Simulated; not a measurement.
# Sharvin conductance of Hf (P6_3/mmc), part 2 of 2

Aim: how many channels does Hf (P6_3/mmc) offer at the Fermi level, and how does that depend on direction?

unnamed code; plane-wave DFT, PBE, PAW files; ballistic transport by layer matching (Landauer), zero bias.

So far, lead conductance per cell (G₀): step 3 (current along the normal of (001)) 0.678.

### 4. Current along the normal of (100)

The cell is set up so that its first two vectors span the (100) plane. A perfect crystal passes every channel, so the count of right-moving states at the Fermi level is the result.

System of this step: Hf. The structure is hexagonal, space group P6_3/mmc (No. 194). The conventional cell has a = 3.197 Å, b = 3.197 Å, c = 5.058 Å, α = 90.00°, β = 90.00°, γ = 120.00°. Nearest to Hf lie 12 Hf at 3.13 to 3.20 Å. built on the (1 0 0) plane.

Input file input.yaml:

```yaml
crystal:
  lattice:
    - [3.1967, 0.0, 0.0]
    - [0.0, 5.0578, 0.0]
    - [0.0, 0.0, 5.5368468166]
  atoms:
    - { symbol: Hf, position: [0.5, 0.75, 0.1666666667] }
    - { symbol: Hf, position: [0.0, 0.25, 0.3333333333] }
    - { symbol: Hf, position: [0.0, 0.75, 0.6666666667] }
    - { symbol: Hf, position: [0.5, 0.25, 0.8333333333] }
hamiltonian:
  xc: pbe
scf:
  occupations: { method: fermi_dirac, width: 0.05 }
kpoints:
  mp_grid: { grid: [12, 8, 7] }
output:
  transmission:
    leads: [[0, 0]]
    kmesh: [26, 16]
    e_range: [-0.27, 0.27]
    de: 0.036
```

On the command line:

```
dft run input.yaml --threads 4 --pin off --max-ram 15360MiB --backend cpu --events-out ev --progress --plain --runs-dir out
```

Numbers of over 12 decimals in the logs are rounded to 6 here.

What it wrote:

```text
[...]
Crystal: 4 atoms, lattice volume = 89.521 Å³
Basis set: ecut = 420 eV, 1749 PW (Γ)
Bands: 63, of which v1, the nominal top of the filled ones, is band 52 counted from 1 (51 counted from 0)
Symmetry: 16 space group operations
[...]
k-points: 140 of 672
[...]
SCF iter   1: F=—  HF=-62885.458455 eV  |F-HF|=—  |Δ(HF+E_count)|=         —  Δρ=3.05e-3  dr2=4.24e-3  ethr=1.77e-3  ⟨swp⟩=4.4  Hψ=25271  notcnv=0  defer=47
[...]
SCF iter   7: F=-62885.459561 eV  HF=-62885.459561 eV  |F-HF|=8.13e-9  |Δ(HF+E_count)|=   5.23e-8  Δρ=3.30e-6  dr2=8.80e-9  ethr=9.62e-11  ⟨swp⟩=7.3  Hψ=27264  notcnv=0
SCF 1 converged in 7 iterations: F = -62885.459561 eV  dr2 = 8.80e-9
[...]
transmission: 91 of 882 steps passed
transmission: 182 of 882 steps passed
[...]
transmission: 882 of 882 steps passed
SCF converged after 7 iterations
Free energy (F): -62885.459561 eV
[...]
Internal energy: -62885.434554 eV  (E = F + TS)
E sigma→0 (E₀):  -62885.447057 eV
Entropy (-TS):   -0.025007 eV (-6.252 meV/atom)
Fermi energy:    19.906734 eV
[...]
--- Band table (eV; the first three rows and the last of 140) ---
  k-point 0: bands = [... 48 lower, 17.6653, 19.0874, 20.5311, 20.6805, 20.7642, 21.0684, 21.0684, 21.3502, ... 7 higher]
  k-point 1: bands = [... 48 lower, 17.7699, 19.0986, 20.3265, 20.6679, 20.7450, 20.8171, 21.2150, 21.4044, ... 7 higher]
  k-point 2: bands = [... 48 lower, 18.0760, 19.1601, 19.8063, 20.0771, 20.9340, 20.9651, 20.9733, 21.2908, ... 7 higher]
  k-point 139: bands = [... 48 lower, 18.9244, 18.9244, 18.9244, 18.9244, 20.9762, 20.9762, 20.9762, 20.9762, ... 7 higher]
--- Transmission ---
  basis      : 139 plane waves across, 7 finite elements along
  points     : 126, standing for a mesh of 26 x 16
[...]
crystal 0  : Hf4, at the sites [0, 0], period 5.5368 Å: whole cells are its period
[...]
filled         : 0.4 meV over the level at which it is neutral
    channels       : 1.086538e0 a spin
[...]
slowest decay  : 0.0446 /Å at (0.3462, 0.2500)
```

Wall time 5.2 min (4 threads of Arm Neoverse V1, shared host); peak memory 0.79 GiB.

This step gave:

```yaml
free_energy: -62885.4596 eV
energy_at_zero_smearing: -62885.4471 eV
fermi_energy: 19.91 eV
cell_area: 16.17 Å²
ballistic_conductance_of_the_lead: 5.16e14 S/m²
estimated_errors_of_the_lead_s_conductance: 0, 6.1, 0 % (band edges, k-mesh, distance from neutral)
lead_conductance_per_cell: 1.076 G₀
```

Per spin. Table of open channels, zone mean, lead by energy, zero at the Fermi level:

```csv
energy (eV),"open channels, zone mean, lead"
-0.270,0.976
-0.234,1.04
-0.198,1.02
-0.162,1.00
-0.126,1.02
-0.090,1.04
-0.054,1.05
-0.018,1.08
0.018,1.09
0.054,1.10
0.090,1.15
0.126,1.17
0.162,1.32
0.198,1.37
0.234,1.48
0.270,1.74
```

Open channels over k1 and k2. At -0.0180 eV from the Fermi level (the log's summary may quote the solved energy on the other side of it).

Ten even steps from '0' (0.00) to '9' (4.00):
```
57555555252225222525555557
52255552552222222552555522
52225552522222222252555222
00200500222255522220050020
00000000222555552220000000
00000000225555555220000000
00000000025555555200000000
00000000055555555500000000
00000000025555555200000000
00000000225555555220000000
00000000222555552220000000
00200500222255522220050020
52225552522222222252555222
52255552552222222552555522
57555555252225222525555557
99555555500555550055555559
```
Columns: k1 (b1) from -0.5 to 0.462; rows upwards: k2 (b2) from -0.5 to 0.438.

K parallel (0, 0); listed up to 1.5 Å⁻¹. The Im kz of the slowest decaying states by energy, zero at the Fermi level:

```csv
energy (eV),decay 1 (Å⁻¹),decay 2 (Å⁻¹),decay 3 (Å⁻¹),decay 4 (Å⁻¹)
-0.270,0.219,0.344,0.497,0.628
-0.234,0.219,0.347,0.491,0.618
-0.198,0.219,0.350,0.485,0.607
-0.162,0.219,0.352,0.479,0.597
-0.126,0.218,0.354,0.472,0.586
-0.090,0.216,0.356,0.466,0.574
-0.054,0.215,0.358,0.459,0.563
-0.018,0.213,0.360,0.453,0.551
0.018,0.210,0.362,0.446,0.539
0.054,0.208,0.363,0.439,0.527
0.090,0.205,0.365,0.432,0.514
0.126,0.202,0.366,0.425,0.501
0.162,0.198,0.367,0.418,0.487
0.198,0.194,0.368,0.410,0.473
0.234,0.190,0.369,0.403,0.459
0.270,0.185,0.370,0.395,0.444
```

The ballistic conductance of the lead is 5.2e14 S/m², 13 % under the 5.9e14 S/m² of the last finished run, no more than the error estimates, leads' steps apart, of 7.5 and 6.1 % together.

### 5. Figures of merit

This step: plane-wave DFT, PBE, PAW files; ballistic transport by layer matching (Landauer), zero bias; Drude sums at 300 K from the states by energy.

This step gave:

```
neutral level                                   : 0.003939 eV from the run's Fermi level
DOS at the Fermi level                          : 1.392 states/eV a cell
DOS at the Fermi level per atom                 : 0.6958 states/eV an atom
plasma energies                                 : 4.090, 4.090, 4.278 eV
r.m.s. Fermi speed                              : 460842 m/s
resistivity × relaxation time, principal values : 2.67e-21, 2.92e-21, 2.92e-21 Ω m s
resistivity × relaxation time                   : 2.84e-21 Ω m s
```

Conductivity over relaxation time, 300 K, Cartesian axes of the cell (S/(m s)):

```
341922000000000000000                  3163                     0
                 3163 341922000000000000000                     0
                    0                     0 373994000000000000000
```

Density of states, thermal kernel of 300 K against energy, zero at the neutral level; read off at these points:

```csv
energy (eV),"density of states, thermal kernel of 300 K (states/eV a cell)"
-1.50,2.04
-1.40,2.23
-1.35,2.32
-1.25,2.45
-1.20,2.52
-1.10,2.70
-1.00,2.93
-0.95,3.10
-0.85,3.37
-0.75,3.25
-0.70,3.10
-0.60,2.33
-0.55,1.78
-0.45,1.17
-0.35,1.16
-0.30,1.23
-0.20,1.33
-0.10,1.30
-0.05,1.33
0.00,1.39
0.05,1.52
0.10,1.74
0.20,2.53
0.30,3.64
0.35,3.61
0.45,3.34
0.55,3.20
0.60,3.17
0.70,3.34
0.75,3.41
0.85,3.36
0.95,3.33
1.00,3.27
1.10,3.08
1.20,3.12
1.25,3.16
1.35,2.92
1.40,2.84
1.50,2.87
```

Table of squared plasma energy by chemical potential, zero at the neutral level:

```csv
chemical potential (eV),xx = yy (eV²),zz (eV²)
-1.50,12.1,18.4
-1.40,13.3,21.2
-1.30,15.5,26.0
-1.20,17.9,32.5
-1.10,19.6,37.5
-1.00,20.5,40.3
-0.90,20.8,39.4
-0.80,20.6,34.5
-0.65,17.8,22.8
-0.55,15.1,14.6
-0.45,13.9,10.6
-0.35,14.6,12.3
-0.25,15.4,14.8
-0.15,15.9,16.7
-0.05,16.4,17.9
0.00,16.7,18.3
0.05,17.1,18.7
0.15,18.5,19.8
0.25,21.6,21.1
0.35,26.3,24.7
0.45,29.8,28.7
0.55,31.3,31.5
0.65,31.2,33.0
0.80,29.5,33.0
0.90,26.5,32.5
1.00,22.2,29.9
1.10,18.5,25.3
1.20,19.6,21.0
1.30,21.7,18.6
1.40,22.7,20.7
1.50,22.4,24.2
```

The last column is rho x lambda for a spherical Fermi surface alone. Sharvin, by row:

```csv
run,G per area (S/m²),0.75 / (G per area) (Ω m²)
hkl001,5.94e14,1.26e-15
hkl100,5.16e14,1.45e-15
```

### 6. Transmission mesh of span 20 Å

This rung of the mesh ladder takes 8×8 points.

This step: plane-wave DFT, PBE, PAW files; ballistic transport by layer matching (Landauer), zero bias.

System of this step: Hf. Symmetry: P6_3/mmc, No. 194, hexagonal system. The conventional cell has a = 3.197 Å, b = 3.197 Å, c = 5.058 Å, α = 90.00°, β = 90.00°, γ = 120.00°. Nearest to Hf lie 12 Hf at 3.13 to 3.20 Å. built on the (0 0 1) plane.

Input file input.yaml:

```yaml
crystal:
  lattice:
    - [3.1967, 0.0, 0.0]
    - [-1.59835, 2.7684234083, 0.0]
    - [0.0, 0.0, 5.0578]
  atoms:
    - { symbol: Hf, position: [0.3333333333, 0.6666666667, 0.25] }
    - { symbol: Hf, position: [0.6666666667, 0.3333333333, 0.75] }
hamiltonian:
  xc: pbe
scf:
  occupations: { method: fermi_dirac, width: 0.05 }
kpoints:
  mp_grid: { grid: [14, 14, 8] }
output:
  transmission: { leads: [[0, 0]], kmesh: [8, 8], e_range: [-0.27, 0.27], de: 0.036 }
```

What it wrote:

```text
[...]
Crystal: 2 atoms, lattice volume = 44.761 Å³
Basis set: ecut = 420 eV, 881 PW (Γ)
Bands: 32, of which v1, the nominal top of the filled ones, is band 26 counted from 1 (25 counted from 0)
Symmetry: 24 space group operations
[...]
k-points: 120 of 1568
[...]
SCF iter   1: F=—  HF=-31442.730378 eV  |F-HF|=—  |Δ(HF+E_count)|=         —  Δρ=3.10e-3  dr2=2.19e-3  ethr=1.77e-3  ⟨swp⟩=4.7  Hψ=12752  notcnv=0
[...]
SCF iter   6: F=-31442.730815 eV  HF=-31442.730815 eV  |F-HF|=4.14e-9  |Δ(HF+E_count)|=   4.01e-7  Δρ=1.30e-5  dr2=4.15e-8  ethr=1.92e-10  ⟨swp⟩=5.0  Hψ=14106  notcnv=0
SCF 1 converged in 6 iterations: F = -31442.730815 eV  dr2 = 4.15e-8
[...]
transmission: 7 of 70 steps passed
transmission: 14 of 70 steps passed
[...]
transmission: 70 of 70 steps passed
SCF converged after 6 iterations
Free energy (F): -31442.730815 eV
[...]
Internal energy: -31442.719914 eV  (E = F + TS)
E sigma→0 (E₀):  -31442.725365 eV
Entropy (-TS):   -0.010901 eV (-5.450 meV/atom)
Fermi energy:    19.899443 eV
[...]
--- Band table (eV; the first three rows and the last of 120) ---
  k-point 0: bands = [... 22 lower, 12.5208, 16.1856, 20.5299, 21.0703, 21.0703, 21.3497, 21.8923, 21.8923, ... 2 higher]
  k-point 1: bands = [... 22 lower, 12.6646, 16.1097, 20.3293, 20.9878, 20.9878, 21.2235, 21.7729, 21.7729, ... 2 higher]
  k-point 2: bands = [... 22 lower, 13.0807, 15.8245, 19.9760, 20.8694, 20.8694, 20.8852, 21.4931, 21.4931, ... 2 higher]
  k-point 119: bands = [... 22 lower, 17.8947, 17.8947, 18.6833, 18.6833, 19.6733, 19.6733, 22.4094, 22.4094, ... 2 higher]
--- Transmission ---
  basis      : 85 plane waves across, 7 finite elements along
  points     : 10, standing for a mesh of 8 x 8
[...]
crystal 0  : Hf2, at the sites [0, 0], period 5.0578 Å: whole cells are its period
[...]
filled         : 13.7 meV under the level at which it is neutral
    channels       : 5.937500e-1 a spin
[...]
slowest decay  : 0.1003 /Å at (0.3750, 0.1250)
```

Elapsed: 6.3 s, on 4 threads; peak memory 0.41 GiB.

The run finished with changed settings (output.transmission.kmesh = [8, 8]); it serves as a test.

### 7. Transmission mesh of span 40 Å

This rung of the mesh ladder takes 16×16 points.

input.yaml: that of step 6 with these lines changed.

```diff
@@ -15,2 +15,6 @@
 output:
-  transmission: { leads: [[0, 0]], kmesh: [8, 8], e_range: [-0.27, 0.27], de: 0.036 }
+  transmission:
+    leads: [[0, 0]]
+    kmesh: [16, 16]
+    e_range: [-0.27, 0.27]
+    de: 0.036
```

What it wrote:

```text
[...]
Crystal: 2 atoms, lattice volume = 44.761 Å³
Basis set: ecut = 420 eV, 881 PW (Γ)
Bands: 32, of which v1, the nominal top of the filled ones, is band 26 counted from 1 (25 counted from 0)
Symmetry: 24 space group operations
[...]
k-points: 120 of 1568
[...]
SCF iter   1: F=—  HF=-31442.730378 eV  |F-HF|=—  |Δ(HF+E_count)|=         —  Δρ=3.10e-3  dr2=2.19e-3  ethr=1.77e-3  ⟨swp⟩=4.7  Hψ=12752  notcnv=0
[...]
SCF iter   6: F=-31442.730815 eV  HF=-31442.730815 eV  |F-HF|=4.14e-9  |Δ(HF+E_count)|=   4.01e-7  Δρ=1.30e-5  dr2=4.15e-8  ethr=1.92e-10  ⟨swp⟩=5.0  Hψ=14106  notcnv=0
SCF 1 converged in 6 iterations: F = -31442.730815 eV  dr2 = 4.15e-8
[...]
transmission: 21 of 210 steps passed
transmission: 42 of 210 steps passed
[...]
transmission: 210 of 210 steps passed
SCF converged after 6 iterations
Free energy (F): -31442.730815 eV
[...]
Internal energy: -31442.719914 eV  (E = F + TS)
E sigma→0 (E₀):  -31442.725365 eV
Entropy (-TS):   -0.010901 eV (-5.450 meV/atom)
Fermi energy:    19.899443 eV
[...]
--- Band table (eV; the first three rows and the last of 120) ---
  k-point 0: bands = [... 22 lower, 12.5208, 16.1856, 20.5299, 21.0703, 21.0703, 21.3497, 21.8923, 21.8923, ... 2 higher]
  k-point 1: bands = [... 22 lower, 12.6646, 16.1097, 20.3293, 20.9878, 20.9878, 21.2235, 21.7729, 21.7729, ... 2 higher]
  k-point 2: bands = [... 22 lower, 13.0807, 15.8245, 19.9760, 20.8694, 20.8694, 20.8852, 21.4931, 21.4931, ... 2 higher]
  k-point 119: bands = [... 22 lower, 17.8947, 17.8947, 18.6833, 18.6833, 19.6733, 19.6733, 22.4094, 22.4094, ... 2 higher]
--- Transmission ---
  basis      : 85 plane waves across, 7 finite elements along
  points     : 30, standing for a mesh of 16 x 16
[...]
crystal 0  : Hf2, at the sites [0, 0], period 5.0578 Å: whole cells are its period
[...]
filled         : 9.2 meV under the level at which it is neutral
    channels       : 7.109375e-1 a spin
[...]
slowest decay  : 0.0496 /Å at (0.2500, 0.1875)
```

It took 14 s on 4 threads; peak memory 0.41 GiB; 48 s of CPU time.

The run finished with changed settings (output.transmission.kmesh = [16, 16]); it serves as a test.

### 8. Transmission mesh of span 130 Å: output.transmission.kmesh = [48, 48]

This rung of the mesh ladder takes 48×48 points.

input.yaml: that of step 7 with these lines changed.

```diff
@@ -17,3 +17,3 @@
     leads: [[0, 0]]
-    kmesh: [16, 16]
+    kmesh: [48, 48]
     e_range: [-0.27, 0.27]
```

What it wrote:

```text
[...]
Crystal: 2 atoms, lattice volume = 44.761 Å³
Basis set: ecut = 420 eV, 881 PW (Γ)
Bands: 32, of which v1, the nominal top of the filled ones, is band 26 counted from 1 (25 counted from 0)
Symmetry: 24 space group operations
[...]
k-points: 120 of 1568
[...]
SCF iter   1: F=—  HF=-31442.730378 eV  |F-HF|=—  |Δ(HF+E_count)|=         —  Δρ=3.10e-3  dr2=2.19e-3  ethr=1.77e-3  ⟨swp⟩=4.7  Hψ=12752  notcnv=0
[...]
SCF iter   6: F=-31442.730815 eV  HF=-31442.730815 eV  |F-HF|=4.14e-9  |Δ(HF+E_count)|=   4.01e-7  Δρ=1.30e-5  dr2=4.15e-8  ethr=1.92e-10  ⟨swp⟩=5.0  Hψ=14106  notcnv=0
SCF 1 converged in 6 iterations: F = -31442.730815 eV  dr2 = 4.15e-8
[...]
transmission: 154 of 1519 steps passed
transmission: 308 of 1519 steps passed
[...]
transmission: 1519 of 1519 steps passed
SCF converged after 6 iterations
Free energy (F): -31442.730815 eV
[...]
Internal energy: -31442.719914 eV  (E = F + TS)
E sigma→0 (E₀):  -31442.725365 eV
Entropy (-TS):   -0.010901 eV (-5.450 meV/atom)
Fermi energy:    19.899443 eV
[...]
--- Band table (eV; the first three rows and the last of 120) ---
  k-point 0: bands = [... 22 lower, 12.5208, 16.1856, 20.5299, 21.0703, 21.0703, 21.3497, 21.8923, 21.8923, ... 2 higher]
  k-point 1: bands = [... 22 lower, 12.6646, 16.1097, 20.3293, 20.9878, 20.9878, 21.2235, 21.7729, 21.7729, ... 2 higher]
  k-point 2: bands = [... 22 lower, 13.0807, 15.8245, 19.9760, 20.8694, 20.8694, 20.8852, 21.4931, 21.4931, ... 2 higher]
  k-point 119: bands = [... 22 lower, 17.8947, 17.8947, 18.6833, 18.6833, 19.6733, 19.6733, 22.4094, 22.4094, ... 2 higher]
--- Transmission ---
  basis      : 85 plane waves across, 7 finite elements along
  points     : 217, standing for a mesh of 48 x 48
[...]
crystal 0  : Hf2, at the sites [0, 0], period 5.0578 Å: whole cells are its period
[...]
filled         : 7.5 meV under the level at which it is neutral
    channels       : 6.953125e-1 a spin
[...]
slowest decay  : 0.0090 /Å at (0.3750, 0.1458)
```

Wall time 90 s (4 threads); peak memory 0.41 GiB.

Numbers from this step:

- free energy: -31442.7308 eV
- energy at zero smearing: -31442.7254 eV
- Fermi energy: 19.90 eV
- cell area: 8.850 Å²
- ballistic conductance of the lead: 5.96e14 S/m²
- estimated errors of the lead's conductance: 0, 2.8, 0.7 % (band edges, k-mesh, distance from neutral)
- lead conductance per cell: 0.6810 G₀

Per spin. Table of open channels, zone mean, lead by energy, zero at the Fermi level:

```csv
energy (eV),"open channels, zone mean, lead"
-0.270,0.539
-0.234,0.586
-0.198,0.598
-0.162,0.629
-0.126,0.635
-0.090,0.635
-0.054,0.635
-0.018,0.672
0.018,0.695
0.054,0.690
0.090,0.729
0.126,0.792
0.162,0.859
0.198,0.909
0.234,0.974
0.270,1.07
```

Open channels over k1 and k2. At -0.0180 eV from the Fermi level (the log's summary may quote the solved energy on the other side of it).

Ten even steps from '_' (0.00) to '@' (2.00), each cell a mean:
```
____________--**@@**____________________@@@@@@@@@@@@++______
______________________________________++@@@@@@@@@@@@@@@@++__
________________________________________@@@@@@@@@@@@@@@@@@==
==______________________________________##@@@@@@@@@@@@@@@@@@
@@::____________________________________::%%@@@@@@@@@@@@@@@@
@@%%______________________________________==@@@@@@@@@@@@@@@@
@@==______________==@@@@##@@**--..__________::++%%@@@@@@@@@@
::______________::@@==**%%%%****%%==______________----++**--
________________::##**@@@@@@@@@@%%**++..____________________
________________::@@**@@@@@@@@@@@@@@##%%::__________________
__________________**++%%@@@@@@@@@@@@@@****..________________
____________________%%**@@@@@@@@@@@@@@%%**++________________
____________________..****@@@@@@@@@@@@@@++##________________
____::__________________==%%**%%@@@@@@##**%%________________
##%%@@%%##**::____________::****##******##**______________::
@@@@@@@@@@@@@@%%--____________..==++++++==______________::@@
@@@@@@@@@@@@@@@@@@--____________________________________..%%
@@@@@@@@@@@@@@@@@@@@______________________________________::
++@@@@@@@@@@@@@@@@@@**______________________________________
__::@@@@@@@@@@@@@@@@##______________________________________
____--##@@@@@@@@@@@@%%..__________________::--______________
________--@@@@@@@@@@**__________________**@@@@@@**::________
```
Columns: k1 (b1) from -0.5 to 0.479; rows upwards: k2 (b2) from -0.5 to 0.479.

K parallel (0, 0); listed up to 1.5 Å⁻¹. Table of Im kz of the slowest decaying states by energy, zero at the Fermi level:

```csv
energy (eV),decay 1 (Å⁻¹),decay 2 (Å⁻¹),decay 3 (Å⁻¹)
-0.270,0.167,0.588,1.39
-0.234,0.153,0.580,1.38
-0.198,0.138,0.573,1.38
-0.162,0.120,0.564,1.38
-0.126,0.0990,0.556,1.37
-0.090,0.0708,0.548,1.37
-0.054,0.00963,0.539,1.37
-0.018,0.531,1.36,-
0.018,0.522,1.36,-
0.054,0.513,1.36,-
0.090,0.503,1.35,-
0.126,0.494,1.35,-
0.162,0.484,1.35,-
0.198,0.474,1.34,-
0.234,0.463,1.34,-
0.270,0.453,1.34,-
```

### 9. Conductance against the mesh

This step: plane-wave DFT, PBE, PAW files; ballistic transport by layer matching (Landauer), zero bias; conductance against the mesh across the current.

The ballistic conductance of the lead by span of the mesh:

```csv
span of the mesh (Å),ballistic conductance of the lead (S/m²)
20.0,5.1e14
40.0,6.1e14
80.0,5.9e14
130.0,6.0e14
```

### 10. What came out

| Quantity | Value |
| --- | --- |
| Sharvin conductance along the normal of (001) | 5.9e14 S/m² |
| Sharvin conductance along the normal of (100) | 5.2e14 S/m² |
| DOS at the Fermi level per atom | 0.696 states/eV an atom |
| r.m.s. Fermi speed | 4.6e5 m/s |
| resistivity × relaxation time | 2.8e-21 Ω m s |

Hf (P6_3/mmc) conducts ballistically at 0.52 to 0.59×10¹⁵ S/m², below copper's free-electron value, G0 k_F²/4π = 1.14×10¹⁵ S/m² for k_F = 1.36 Å⁻¹. The mean over these directions is 0.55×10¹⁵ S/m²; for a spherical Fermi surface 3/(4 G/A) would give ρλ = 14×10⁻¹⁶ Ω m², and narrow wires want a small ρλ. The best direction conducts 15 % more than the worst, well beyond the error estimate of up to 7.5 % for each. This Fermi surface has several sheets, so the spherical formula is a guide alone. With the measured resistivity, 34 µΩ cm at 300 K (CRC Handbook of Chemistry and Physics, 84th ed., 2003, Electrical Resistivity of Pure Metals), ρτ gives a relaxation time of 8.3 fs and a mean free path near 3.8 nm. A ballistic conductance counts channels; it says nothing of how often electrons scatter. Spin-orbit coupling is left out, which matters for Hf.

[Logs are printed without paths, hosts, clocks, repeated set-up lines and the standing remarks that a program may print on its own settings, such as how far it seeks lower states.]

[Hosts, paths, dates, database ids (printed as entryN), source tags and the programs' standing remarks are cut or masked in the printed files.]
